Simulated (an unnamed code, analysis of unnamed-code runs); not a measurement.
# V_Sr (0) in a 56-atom cell of SrAl2S4 (Cccm), part 2 of 2

How does the lattice of SrAl2S4 (Cccm) respond to V_Sr at charge 0, and which states lie at the filling edge? The model is a cell of 56 host atoms with 1 Sr taken out.

unnamed code; plane-wave PAW DFT, PBEsol; relaxation and single points of a defect supercell.

So far: The structure; Geometry, PBEsol.

### Step 3. Levels and charges at this geometry

Level of this step: plane-wave PAW DFT, PBEsol; single point of a neutral defect supercell on the structure relaxed with PBEsol (unnamed code).

This run also reports how far each state near the gap is spread, and the spin density at the nuclei.

File q0_M2.point/input.yaml:

```yaml
crystal:
  checkpoint: "../q0_M2.relax_smeared.run"
  host: checkpoint
basis:
  ecutwfc: 420
  xc_grid: 2
hamiltonian:
  xc: pbesol
kpoints:
  mp_grid: { grid: [1, 1, 1] }
magnetization:
  spin_polarized: true
  initial_magnetization: 2
  spin_locking: { lock_magnetization: hard }
scf:
  occupations: { method: fermi_dirac, width: 0.01 }
  max_iter: 100
output:
  forces: true
  eigenvalues: true
  charged_corrections:
    epsilon: [5.15, 4.65, 4.64]
    static_epsilon: [9.32, 8.46, 7.92]
    defect_position: [0.875, 0.375, 0.125]
  eigenstates: { localisation: true }
  populations: true
  efg: {}
  band_densities: [{ bands: [v1, v1] }, { bands: [c1, c1] }]
  write_density: true
  write_potential: true
  volumetric_format: npy
  elf: true
checkpoint:
  read: "../q0_M2.relax_smeared.run"
  write: "../q0_M2.point.run"
  compress: false
  write_wavefunctions: false
  write_every: 100000
```

Launch:

```bash
> dft run input.yaml --threads 4 --pin off --max-ram 7536MiB --backend cpu --events-out ev --progress --plain --runs-dir out
```

Numbers of over 12 decimals in the logs are rounded to 6 here.

The program printed:

```text
[...]
crystal.checkpoint: the structure is that of <dir>, a `relax` run, at its step 5: its result, under pbesol at a charge of 0 e; 55 atoms read, 0 with a starting moment; crystal.structure_sha256 for this input is
Sr: output.efg is read without spin–orbit coupling, which moves field gradients at and beside such atoms by some per cent and up to a factor of two; PAW files take it under magnetization.noncollinear and magnetization.spin_orbit
[...]
Crystal: 55 atoms, lattice volume = 1277.713 Å³
Basis set: ecut = 420 eV, 24919 PW (Γ), exchange–correlation on 200×162×160 points (8 copies of the dense FFT grid, shifted against one another)
Bands: 211, of which v1, the nominal top of the filled ones, is band 155 counted from 1 (154 counted from 0)
Symmetry: 1 space group operations
[...]
k-points: 1
[...]
Stability of the state it starts from, as read at its close in the collinear treatment: not read negative (Ritz values of 1 − χ₀K, real part plus size of imaginary part, from 1.0 to 1.1, by its mixing steps under no symmetry); [...]
Starting moments: Σ|m| = 2 μB on 55 of 55 sites; this step starts from the density that it was given
[...]
SCF iter   1: F=—  HF=-61229.407620 eV  |F-HF|=—  |Δ(HF+E_count)|=         —  Δρ=2.44e-7 (↑2.00e-7 ↓2.44e-7)  dr2=3.67e-9  dr2_m=1.60e-10  M=2.000 μB ∫|m|=2.153 μB  β_m=0.30  ethr=3.74e-12  ⟨swp⟩=5.0  Hψ=1056  notcnv=0
[...]
SCF iter   2: F=-61229.407620 eV  HF=-61229.407620 eV  |F-HF|=2.52e-9  |Δ(HF+E_count)|=   1.21e-9  Δρ=1.59e-7 (↑1.59e-7 ↓1.57e-7)  dr2=1.72e-9  dr2_m=5.59e-11  M=2.000 μB ∫|m|=2.153 μB  ethr=1.18e-12  ⟨swp⟩=7.0  Hψ=1875  notcnv=0
SCF 1 converged in 2 iterations: F = -61229.407620 eV  dr2 = 1.72e-9
[...]
SCF converged after 2 iterations
[...]
Magnetization: 2.0000 μB (156.0000 up, 154.0000 down)
Absolute magnetization: 2.1510 μB (∫|ρ↑−ρ↓|, with the PAW one-centre terms)
[...]
Per-site moments (μB) at R_I (Å): [(0.00395213, 1.265381), (0.00184475, 1.273171), (0.00394171, 1.265226), [... 52 left out ...]
Free energy (F): -61229.407620 eV
[...]
Internal energy: -61229.403246 eV  (E = F + TS)
E sigma→0 (E₀):  -61229.405433 eV
Entropy (-TS):   -0.004374 eV (-0.080 meV/atom)
Fermi energy:    4.124438 (↑ 5.999430, ↓ 4.124267) eV
[...]
--- Forces (eV/Å), atoms counted from 1 ---
  atom   1  Sr     0.00207318    -0.00209474    -0.00008893
  atom   2  Sr     0.00012973    -0.00047654    -0.00048684
  [... 16 atoms left out ...]
  atom  19  Al     0.00162414    -0.00285639    -0.00080973
  atom  20  Al    -0.00161014     0.00181736     0.00090123
  [... 5 atoms left out ...]
  atom  26  S      0.00065076    -0.00037610     0.00026021
  [... 3 atoms left out ...]
  atom  30  S     -0.00035233     0.00085015    -0.00043559
  [... 3 atoms left out ...]
  atom  34  S     -0.00026476     0.00028591     0.00044570
  [... 2 atoms left out ...]
  atom  37  S      0.00044707    -0.00027828     0.00067581
  [... 4 atoms left out ...]
  atom  42  S     -0.00084525    -0.00097843    -0.00132725
  atom  43  S      0.00057916     0.00098096    -0.00036095
  atom  44  S      0.00039729     0.00057069     0.00095054
  [... 1 atom left out ...]
  atom  46  S     -0.00105881     0.00015458    -0.00097719
  [... 9 atoms left out ...]
  max |Σ_I F_I| component: 2.31e-5 eV/Å
--- PAW observables at the nuclei: V_zz in 10²¹ V/m², potentials from the cell's mean, atoms counted from 1 ---
  [... 36 lines on atoms farther from the defect left out ...]
  atom  19  Al V_zz =    -1.351010   η = 0.1724   by run symmetry: allowed
            electrostatic potential = -1226.147975 V   contact ρ = 10041.477332 e/Å³   contact ρ_s (e/Å³): all electrons -0.064280, valence -0.064232
  atom  20  Al V_zz =    -1.323990   η = 0.1772   by run symmetry: allowed
[...]
atom  26  S  V_zz =    -3.682505   η = 0.4191   by run symmetry: allowed
[...]
atom  30  S  V_zz =    -3.566920   η = 0.4895   by run symmetry: allowed
[...]
atom  34  S  V_zz =    -3.678719   η = 0.4246   by run symmetry: allowed
[...]
atom  37  S  V_zz =    -3.616166   η = 0.4849   by run symmetry: allowed
[...]
atom  42  S  V_zz =    -2.694639   η = 0.6564   by run symmetry: allowed
[...]
atom  43  S  V_zz =    -2.974959   η = 0.6392   by run symmetry: allowed
[...]
atom  44  S  V_zz =    -2.655506   η = 0.6765   by run symmetry: allowed
[...]
atom  46  S  V_zz =    -2.998772   η = 0.6373   by run symmetry: allowed
[...]
--- Band table (eV) ---
[...]
--- Löwdin populations: 55 sites ---
  site symbol       q [e]    m [muB]
     0     Sr      8.3162    -0.0006
     1     Sr      8.3067    -0.0006
  [... 16 atoms left out ...]
    18     Al      2.4218    -0.0079
    19     Al      2.4223    -0.0080
  [... 5 atoms left out ...]
    25      S      6.4325     0.1409
  [... 3 atoms left out ...]
    29      S      6.4332     0.1376
  [... 3 atoms left out ...]
    33      S      6.4325     0.1407
  [... 2 atoms left out ...]
    36      S      6.4337     0.1364
  [... 4 atoms left out ...]
    41      S      6.4278     0.1488
    42      S      6.4319     0.1382
    43      S      6.4275     0.1492
  [... 1 atom left out ...]
    45      S      6.4322     0.1374
  [... 9 atoms left out ...]
  spilling = 0.012327 (of n_electrons = 310.000000)
--- Band densities, each state counted as filled ---
  window                                       electrons  max residual (eV)  cut levels
  bands: [v1, v1]                    1.000000 + 1.000000             1.3e-7           0
  bands: [c1, c1]                    1.000000 + 1.000000             3.3e-6           0
```

Elapsed: 15 s, on 4 threads of Arm Neoverse V2, shared host; peak memory 1.9 GiB; 56 s of CPU time.

States next to the filling edge at the first k-point, on the run's own zero (eigenstates.tsv). The participation number counts the atoms that a state is spread over, of 55; bands count from 0.

| spin | band | energy (eV) | occupation | participation | largest share on | share |
| --- | --- | --- | --- | --- | --- | --- |
| down | 148 | 3.778 | 1.00 | 15.8 | S43 | 0.12 |
| down | 149 | 3.837 | 1.00 | 41.7 | S39 | 0.03 |
| down | 150 | 3.848 | 1.00 | 15.1 | S34 | 0.12 |
| down | 151 | 4.015 | 1.00 | 37.0 | S26 | 0.04 |
| down | 152 | 4.058 | 1.00 | 34.6 | S44 | 0.05 |
| down | 153 | 4.096 | 0.95 | 34.2 | S37 | 0.05 |
| down | 154 | 4.153 | 0.05 | 24.7 | S34 | 0.07 |
| down | 155 | 4.189 | 0.00 | 26.9 | S44 | 0.06 |
| down | 156 | 7.946 | 0.00 | 34.3 | Sr5 | 0.08 |
| down | 157 | 8.018 | 0.00 | 42.0 | Sr4 | 0.06 |
| down | 158 | 8.148 | 0.00 | 33.5 | Sr2 | 0.08 |
| up | 150 | 3.809 | 1.00 | 41.5 | S31 | 0.03 |
| up | 151 | 3.968 | 1.00 | 37.2 | S49 | 0.04 |
| up | 152 | 3.987 | 1.00 | 35.9 | S44 | 0.04 |
| up | 153 | 4.012 | 1.00 | 35.7 | S26 | 0.04 |
| up | 154 | 4.024 | 1.00 | 28.5 | S30 | 0.06 |
| up | 155 | 4.061 | 1.00 | 31.9 | S43 | 0.05 |
| up | 156 | 7.938 | 0.00 | 34.7 | Sr5 | 0.08 |
| up | 157 | 8.004 | 0.00 | 42.7 | Sr4 | 0.06 |
| up | 158 | 8.136 | 0.00 | 33.7 | Sr2 | 0.08 |
| up | 159 | 8.299 | 0.00 | 45.3 | Sr5 | 0.03 |
| up | 160 | 8.364 | 0.00 | 43.8 | Sr7 | 0.05 |

Under PBEsol at the zone centre alone, the highest filled state is spin down, spread over 34 of 55 atoms, and the lowest empty one, 0.06 eV above it, is spin down, spread over 25 of 55 atoms.

Valence electrons by atom (Löwdin), nearest atoms first, with the excess over far atoms of the same element, which can also hold differences between inequivalent host sites (the log counts sites from 0):

| atom | distance from the centre (Å) | electrons | excess |
| --- | --- | --- | --- |
| S37 | 3.09 | 6.434 | -0.123 |
| S34 | 3.09 | 6.432 | -0.124 |
| S30 | 3.09 | 6.433 | -0.123 |
| S26 | 3.10 | 6.432 | -0.124 |
| S42 | 3.14 | 6.428 | -0.129 |
| S46 | 3.14 | 6.432 | -0.124 |
| S43 | 3.14 | 6.432 | -0.125 |
| S44 | 3.15 | 6.428 | -0.129 |

The largest moments in the atoms' spheres: S44 0.08, S42 0.08, S26 0.08, S34 0.08, S43 0.08, S30 0.08 μB.

Isotropic hyperfine couplings from the contact spin densities (Fermi contact term with core polarisation, no dipolar part), the largest:

| atom | isotope | distance from the centre (Å) | contact spin density (e/Å³) | A (MHz) |
| --- | --- | --- | --- | --- |
| Al14 | 27Al | 3.65 | -0.0651 | -5.6 |
| Al20 | 27Al | 3.65 | -0.0651 | -5.6 |
| Al19 | 27Al | 3.64 | -0.0643 | -5.6 |
| Al10 | 27Al | 3.65 | -0.0642 | -5.5 |
| Al15 | 27Al | 4.65 | -0.0497 | -4.3 |
| Al22 | 27Al | 4.65 | -0.0496 | -4.3 |
| Al11 | 27Al | 4.65 | -0.0488 | -4.2 |
| Al17 | 27Al | 4.65 | -0.0487 | -4.2 |
| S26 | 33S | 3.10 | 0.160 | 4.1 |
| S34 | 33S | 3.09 | 0.160 | 4.1 |

Spin density in the ac plane at fractional y = 0.375, through the centre, with atoms of Sr and Al and S within 0.45 Å of it.

Values in units of 1e-2 e/Å³, 13 rows by 16 columns, each cell a mean:
```
 0.4  2.5  1.5  1.3  0.0  0.1  0.3  0.1  0.1  0.4  0.4  0.3  0.0  0.3  1.0  0.2
 0.2  0.7  1.3  2.5  0.4  0.1  0.9  0.9  0.1  0.3  0.9  0.7  0.1  0.1  3.1  3.3
 0.5  0.0  0.1  0.4  0.3  0.0  0.3  0.3  0.1  0.0  0.1  0.3  0.1  0.0  0.4  1.5
 0.1 -0.1  0.0  0.0  0.0  0.0  0.0  0.2  0.1  0.0  0.0  0.0  0.0  0.0  0.3  0.7
 0.0  0.0  0.0  0.0  0.0  0.0  0.0  0.0  0.0  0.0  0.0  0.0  0.0  0.0  0.0  0.1
 0.1  0.1  0.1  0.0  0.0  0.0  0.0  0.0  0.1  0.1  0.0  0.0  0.0  0.1  0.1  0.1
 0.2  0.5  0.4  0.1  0.0  0.0  0.0  0.0  0.2  0.5  0.1  0.0  0.0  0.0  0.3  0.1
 0.1  0.4  0.9  0.5  0.0  0.1  0.4  0.3  0.0  0.4  2.8  1.6  0.0  0.1  0.9  1.5
 1.2  0.1  0.6  0.6  0.1  0.1  0.5  1.0  0.3  0.0  1.7  2.6  0.3  0.4  1.7  2.9
 0.7  0.1  0.0  0.1  0.0  0.0  0.2  0.2  0.4  0.0  0.0  0.3  0.2  0.0  1.1  1.1
 0.0  0.0  0.0  0.0  0.0  0.0  0.0  0.0  0.1  0.0 -0.1  0.0  0.0  0.0  0.0  0.2
 0.0  0.0  0.0  0.0  0.0  0.0  0.0  0.0  0.0  0.0  0.0 -0.1  0.0  0.0  0.0  0.0
 0.5  0.6  0.2  0.0  0.0  0.0  0.0  0.0  0.0  0.0  0.1  0.0  0.0  0.0  0.0  0.0
```
Columns run along a (14.7 Å), rows up along c (11.9 Å). Atoms in or near the plane, at fractional coordinates: Sr at (0.87, 0.63), Al at (0.63, 0.12), Al at (0.62, 0.62), Al at (0.12, 0.13), Al at (0.13, 0.63), S at (0.67, 0.41), S at (0.16, 0.43), S at (0.16, 0.92), S at (0.91, 0.34), S at (0.92, 0.83), S at (0.42, 0.33), S at (0.42, 0.83).

ELF in the ac plane at fractional y = 0.375, through the centre, with atoms of Sr and Al and S within 0.45 Å of it. It is the smooth field of the valence electrons, not physical close to the nuclei.

Ten even steps from '0' (0.00) to '9' (0.91), each cell a mean:
```
27998788731002466530037999998520013565310
03799547862014799985104898778841026999862
30279988985114899999621389989973027999997
73115899997312799778862026999995115998689
97410257887410379867885200368874101599658
99741001234310037898997410002221111148989
99952110000000002578999731100001588632588
67720012100000000124678510121001698885224
13310002210000000000123100023210387238720
12453100221000000000023420002210048746961
15789852111000000000246897411211002689972
16999997410000011000257899984210000124541
15997688741001466520037998998510014553100
02799548872003799985114898688741027999852
41269988986103899999621489989973027999998
74114899997302699778862137999985114998679
97410146887410379866886201468986201599768
99741001234310037998998520012344200158999
99852110000000002578999741100000000013678
67620022100000000124678620121000000000124
12200002210000000000123300012210000000000
13553001221000000000012431001210000000000
46889842111000000000135788521111000000001
47999997310000111000157899985210000110001
```
Columns run along a (14.7 Å), rows up along c (11.9 Å). Atoms in or near the plane, at fractional coordinates: Sr at (0.87, 0.63), Al at (0.63, 0.12), Al at (0.62, 0.62), Al at (0.12, 0.13), Al at (0.13, 0.63), S at (0.67, 0.41), S at (0.16, 0.43), S at (0.16, 0.92), S at (0.91, 0.34), S at (0.92, 0.83), S at (0.42, 0.33), S at (0.42, 0.83).

Electrostatic potential energy in the ac plane at fractional y = 0.375, through the centre, with atoms of Sr and Al and S within 0.45 Å of it. With pseudopotentials it is smooth inside the atoms' cores, unlike the true potential.

Values in eV, 13 rows by 16 columns, each cell a mean:
```
  9 -15 -24   4   9   8   7   9   9  -8 -21   3   9   9   8  10
 10   5 -19  -4   9   7 -16  -7   9   6 -16  -4   9   7 -16  -5
  2   8   8   7   9   9  -7 -28   2   8   8   6   6   7  -9 -28
 -1  -6   3   9  10  10   9   2   0  -2   6   8  -1 -13   1   0
  4  -7  -6   4  10  10  10  10   3  -8  -6   6   0 -30 -26   2
  6   0  -9  -2   9  10  10  10   8  -3  -9  -1   7  -8 -28  -8
  6 -13 -11   5   9  10   9  10   9  -5  -7   4   8   8   2   2
  9  -6 -29  -3   9   8  -1   6   9  -4 -28   0   9   7  -5   4
  6   9   1   2   9   8 -16 -24   6   9  -1   1  10   9 -18 -23
 -1   4   8   9   9   9   5 -15  -2   5   9  10  11  11   6 -12
  0  -9  -3   8  10   9  10   9   2  -9  -3   9  11  11  11   9
  7  -6  -8   2  10  10  10  10   7  -6  -6   0  10  11  11  11
  9  -2  -5   2   9  10   9  10   9   2  -6  -2   8  11  11  11
```
Columns run along a (14.7 Å; values clipped at the 3rd and 97th percentile), rows up along c (11.9 Å). Atoms in or near the plane, at fractional coordinates: Sr at (0.87, 0.63), Al at (0.63, 0.12), Al at (0.62, 0.62), Al at (0.12, 0.13), Al at (0.13, 0.63), S at (0.67, 0.41), S at (0.16, 0.43), S at (0.16, 0.92), S at (0.91, 0.34), S at (0.92, 0.83), S at (0.42, 0.33), S at (0.42, 0.83).

From the caveats of place-levels on the PBEsol run of this state at the zone centre alone, each cut to its opening words:

- charge 0 (2 μB): its only k-point is the zone centre, where a defect's energies can be off by tenths of an eV or more
- charge 0 (2 μB): its alignment with the host at atomic sites is doubtful: the mean over the far sites moves by +0.0584 eV from their farther parts to their nearer, more than [...]

### Step 4. Summary of results

```
charge                                                                 : 0
total moment                                                           : 2.00 μB, locked in the input
energy gained in the first finished relaxation of this state as set up : 0.76 eV, from the randomly displaced start
largest displacement from the ideal sites                              : 0.12 Å
atoms nearest to the centre                                            : S 3.09, S 3.09, S 3.09, S 3.10, S 3.14, S 3.14, S 3.14, S 3.15 Å
highest filled state at the first k-point                              : spin down, spread over 34 of 55 atoms
lowest empty state at the first k-point                                : 0.06 eV above it, spin down, spread over 25 of 55 atoms
largest moment in an atom's sphere                                     : 0.08 μB on S44; 7 others come within a tenth of that
```

**Reading.** At charge 0 the cell relaxes by 0.76 eV from its start (a figure that depends in part on that start) in its first finished relaxation; after the last one (PBEsol) atoms stand up to 0.12 Å from the ideal sites; at the first k-point the highest filled state is spread over 34 of 55 atoms and the lowest empty one lies 0.06 eV above it. place-levels (PBEsol) holds charge 0 at 2 μB (lowest) and 0 μB (0.03 eV over the lowest), and puts (0/−1) at 0.31 eV above the valence top, with a gap of 3.80 eV. The energy fell by 0.758 eV from the randomly displaced start; against the sites as typed, Al10 ends farthest off, by 0.12 Å, once the mean shift is taken out. Under PBEsol the spin or a carrier reads as spread out; as far as it is, those hyperfine couplings shrink as the cell grows and aren't those of a centre alone. Keep in mind: sampling at the zone centre alone can move energies of charged and open-shell states by tenths of an eV or more in cells of this size; PBEsol makes the gap too small and tends to spread out bound carriers.

[Logs are printed without paths, hosts, clocks, repeated set-up lines and the standing remarks that a program may print on its own settings, such as how far it seeks lower states.]

[Hosts, paths, dates, database ids (printed as entryN), source tags and the programs' standing remarks are cut or masked in the printed files.]

[A defect's name tells the site on which it was built; relaxed atoms can leave that site.]

[For some hosts the program warned that the k-mesh of the response run may be too coarse for force constants and the static dielectric constant; such warnings are not shown here.]
